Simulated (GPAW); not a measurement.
# MgTe: what the settings do to the optical spectrum

Aim: to see which settings the spectrum of MgTe depends on, and what each costs.

Calculated with GPAW 26.7.0; DFT, LDA, plane-wave PAW (GPAW data sets), scalar-relativistic, RPA, optical limit.

This is a report of a sequence of runs, with most program output left out.

### Step 1. The starting structure

It takes space group P6_3mc (No. 186, hexagonal). Conventional cell: a = 4.520 Å, b = 4.520 Å, c = 7.330 Å, α = 90.00°, β = 90.00°, γ = 120.00°. Te has 4 Mg at 2.74 to 2.82 Å nearest. Mg has 4 Te at 2.74 to 2.82 Å nearest. Farther neighbours and most contacts between anions are not listed.

### Step 2. Ground state

The self-consistent density comes first; it also tells whether there is a gap, which decides the occupations and the need for a Drude term.

This step: DFT, LDA, plane-wave PAW (GPAW data sets), scalar-relativistic, ground state (GPAW 26.7.0).

The input, gs.py:

```python
from ase import Atoms
from ase.dft.bandgap import bandgap
from gpaw import GPAW, PW, FermiDirac

atoms = Atoms(['Te', 'Te', 'Mg', 'Mg'],
              cell=[[4.519999999997, 0.000000000000, 0.000000000000],
                    [-2.259999999998, 3.914434825103, 0.000000000000],
                    [0.000000000000, 0.000000000000, 7.330000000000]],
              scaled_positions=[[0.666666666667, 0.333333333333, 0.885000000000],
                                [0.333333333333, 0.666666666667, 0.385000000000],
                                [0.666666666667, 0.333333333333, 0.500000000000],
                                [0.333333333333, 0.666666666667, 0.000000000000]],
              pbc=[True, True, True])
atoms.calc = GPAW(mode=PW(400), xc='LDA', kpts={'size': (6, 6, 3), 'gamma': True},
                  occupations=FermiDirac(0.05), maxiter=150, txt='gs.txt')
print('energy (eV)', atoms.get_potential_energy())
print('Fermi level (eV)', atoms.calc.get_fermi_level())
print('valence electrons', atoms.calc.get_number_of_electrons())
print('gap (eV)', bandgap(atoms.calc, output=None)[0])
print('direct gap (eV)', bandgap(atoms.calc, direct=True, output=None)[0])
atoms.calc.write('gs.gpw')
```

The run is started by

```
> OMP_NUM_THREADS=1 python gs.py
```

Run time: 17 s. Hardware: 1 thread of Arm Neoverse V1, shared host; peak memory 0.16 GiB.

Read-outs, printed or worked out from the files:

```
energy                 : -14.77 eV
Fermi energy           : 3.224 eV
gap on the k-mesh      : 2.329 eV
direct gap on the mesh : 2.329 eV
electrons              : 32
```

There is a gap, 2.33 eV on this mesh (points off the mesh can give less), so no carriers' term is needed.

### Step 3. Bands for the response

The response needs many more empty bands than the density does.

This step: DFT, LDA, plane-wave PAW (GPAW data sets), scalar-relativistic, bands at fixed density (GPAW 26.7.0).

The input, nscf.py:

```python
from ase.dft.bandgap import bandgap
from gpaw import GPAW, FermiDirac

calc = GPAW('gs.gpw').fixed_density(kpts={'size': (12, 12, 6), 'gamma': True}, nbands=82, convergence={'bands': 76},
                                    occupations=FermiDirac(0.001), txt='nscf.txt')
print('gap (eV)', bandgap(calc, output=None)[0])
print('direct gap (eV)', bandgap(calc, direct=True, output=None)[0])
print('top band over the Fermi level (eV)', min(calc.get_eigenvalues(kpt=k)[75] for k in range(len(calc.get_ibz_k_points()))) - calc.get_fermi_level())
calc.write('full.gpw', mode='all')
```

The run is started by

```
> OMP_NUM_THREADS=1 python nscf.py
```

Run time: 13 min. Hardware: 1 thread; peak memory 0.52 GiB.

### Step 4. Dielectric function, RPA

Transitions between filled and empty bands, summed over the zone, give the optical response, so mesh, band count and broadening shape it.

The induced potential is part of this response.

This step: DFT, LDA, plane-wave PAW (GPAW data sets), scalar-relativistic, RPA, optical limit (GPAW 26.7.0).

The input, df.py:

```python
from gpaw.response.df import DielectricFunction

df = DielectricFunction('full.gpw', frequencies={'type': 'nonlinear', 'domega0': 0.03, 'omega2': 8},
                        ecut=30,
                        eta=0.2,
                        nbands=76,
                        txt='df.txt')
for direction in ['x', 'z']:
    df.get_dielectric_function(xc='RPA', direction=direction, filename=f'df_{direction}.csv')
```

The run is started by

```
> OMP_NUM_THREADS=1 python df.py
```

Wall time 75 s (1 thread); peak memory 0.27 GiB.

This step gave:

- electronic dielectric constant ε∞, mean over x, y and z (by symmetry where fewer were run): 5.289
- main peak of Im epsilon, first axis: 4.455 eV
- centre of weight of the strongest loss peak in the window: 13.26 eV

Values under the direct gap are tails of Lorentzian lines. Im ε against photon energy; read off at these points:

```csv
photon energy (eV),E ∥ x,E ∥ z
0.00,0,0
0.50,0.0358,0.0410
1.00,0.0781,0.0905
1.50,0.138,0.165
2.00,0.248,0.329
2.50,0.597,0.863
3.00,1.35,1.45
3.50,2.89,3.72
4.00,6.78,8.81
4.38,9.96,10.8
4.50,10.1,10.0
5.00,7.91,7.12
5.50,6.08,6.21
6.00,5.78,5.59
6.50,5.03,4.55
7.00,4.27,4.35
7.50,3.38,3.32
8.00,2.99,2.88
8.50,2.29,2.18
9.00,1.86,1.57
9.50,1.50,1.49
10.00,1.13,1.09
10.50,0.894,0.994
11.00,0.730,0.730
11.50,0.552,0.629
12.00,0.454,0.584
12.50,0.471,0.452
13.00,0.462,0.441
13.50,0.419,0.360
14.00,0.347,0.340
14.50,0.329,0.312
15.00,0.385,0.316
15.50,0.338,0.339
16.00,0.324,0.313
16.50,0.310,0.270
17.00,0.283,0.286
17.50,0.271,0.267
18.00,0.261,0.273
18.50,0.252,0.255
19.00,0.251,0.253
19.50,0.243,0.249
```

The Im ε (E ∥ x) has its highest peak at 4.47 eV. 

### Step 5. Coarser mesh, 6×6×6

A change of the response mesh tests the sum over the zone.

This step: DFT, LDA, plane-wave PAW (GPAW data sets), scalar-relativistic, bands at fixed density (GPAW 26.7.0).

Edit nscf.py of step 3 so:

```diff
@@ -3,3 +3,3 @@
 
-calc = GPAW('gs.gpw').fixed_density(kpts={'size': (12, 12, 6), 'gamma': True}, nbands=82, convergence={'bands': 76},
+calc = GPAW('gs.gpw').fixed_density(kpts={'size': (6, 6, 6), 'gamma': True}, nbands=82, convergence={'bands': 76},
                                     occupations=FermiDirac(0.001), txt='nscf.txt')
```

The run is started by

```
> OMP_NUM_THREADS=1 python nscf.py
```

It took 4.5 min on 1 thread; peak memory 0.28 GiB.

Against step 3 (now k-mesh 6×6×6), the gap on the k-mesh stays at 2.33 eV.

### Step 6. Dielectric function on the coarser mesh, 6×6×6

This step: DFT, LDA, plane-wave PAW (GPAW data sets), scalar-relativistic, RPA, optical limit (GPAW 26.7.0).

Edit df.py of step 4 so:

```diff
@@ -7,3 +7,3 @@
                         txt='df.txt')
-for direction in ['x', 'z']:
+for direction in ['x']:
     df.get_dielectric_function(xc='RPA', direction=direction, filename=f'df_{direction}.csv')
```

The run is started by

```
> OMP_NUM_THREADS=1 python df.py
```

Elapsed: 28 s, on 1 thread; peak memory 0.25 GiB.

Numbers from this step:

* electronic dielectric constant ε∞ along x: 5.367
* centre of weight of the strongest loss peak in the window: 13.24 eV

The sum runs over mesh points 0.27 Å⁻¹ apart with no interpolation, so peaks are partly noise of the mesh and static values carry its error.

The runs together. The Im ε by photon energy; read off at these points:

```csv
photon energy (eV),base run,"dielectric function on the coarser mesh, 6×6×6"
0.00,0,0
0.50,0.0358,0.0398
1.00,0.0781,0.0880
1.50,0.138,0.160
2.00,0.248,0.320
2.50,0.597,0.993
3.00,1.35,1.58
3.50,2.89,4.30
4.00,6.78,6.34
4.42,10.1,12.7
4.50,10.1,12.2
5.00,7.91,5.83
5.50,6.08,5.19
6.00,5.78,5.94
6.50,5.03,6.01
7.00,4.27,5.16
7.50,3.38,3.23
8.00,2.99,2.53
8.50,2.29,2.02
9.00,1.86,2.04
9.50,1.50,1.41
10.00,1.13,1.15
10.50,0.894,0.964
11.00,0.730,0.772
11.50,0.552,0.548
12.00,0.454,0.457
12.50,0.471,0.461
13.00,0.462,0.452
13.50,0.419,0.389
14.00,0.347,0.301
14.50,0.329,0.306
15.00,0.385,0.429
15.50,0.338,0.412
16.00,0.324,0.315
16.50,0.310,0.278
17.00,0.283,0.270
17.50,0.271,0.257
18.00,0.261,0.267
18.50,0.252,0.248
19.00,0.251,0.271
19.50,0.243,0.262
```

ε∞ along x goes from 5.22 to 5.37 and the centre of weight of the strongest loss peak hardly moves (13.26 to 13.24 eV), in 35 % of the base run's time with the bands' step included (this step alone took 28 s, against 75 s). The two runs hold different numbers of directions, so their times don't compare closely.

### Step 7. Results

* electronic dielectric constant ε∞, mean over x, y and z (by symmetry where fewer were run) (RPA): 5.29
* main peak of Im epsilon, first axis: 4.46 eV
* centre of weight of the strongest loss peak in the window, first axis: 13.3 eV

In words: ε∞ moves in “dielectric function on the coarser mesh, 6×6×6, E ∥ x” (+3 %). On the mesh the gap is 2.33 eV and the least direct gap 2.33 eV. Excitons and phonon-assisted transitions are missing; LDA gaps are as a rule too small, which pulls the onset down and ε∞ up. Spin-orbit coupling is left out although heavy atoms are present. The sum runs over mesh points, so small or evenly spaced maxima can still be ripples of the mesh.

[Machine, clock and banner lines and Python warnings are left out of the logs.]

[Logs are printed without paths, hosts, clocks, repeated set-up lines and the standing remarks that a program may print on its own settings, such as how far it seeks lower states.]

[Hosts, paths, dates, database ids (printed as entryN), source tags and the programs' standing remarks are cut or masked in the printed files.]
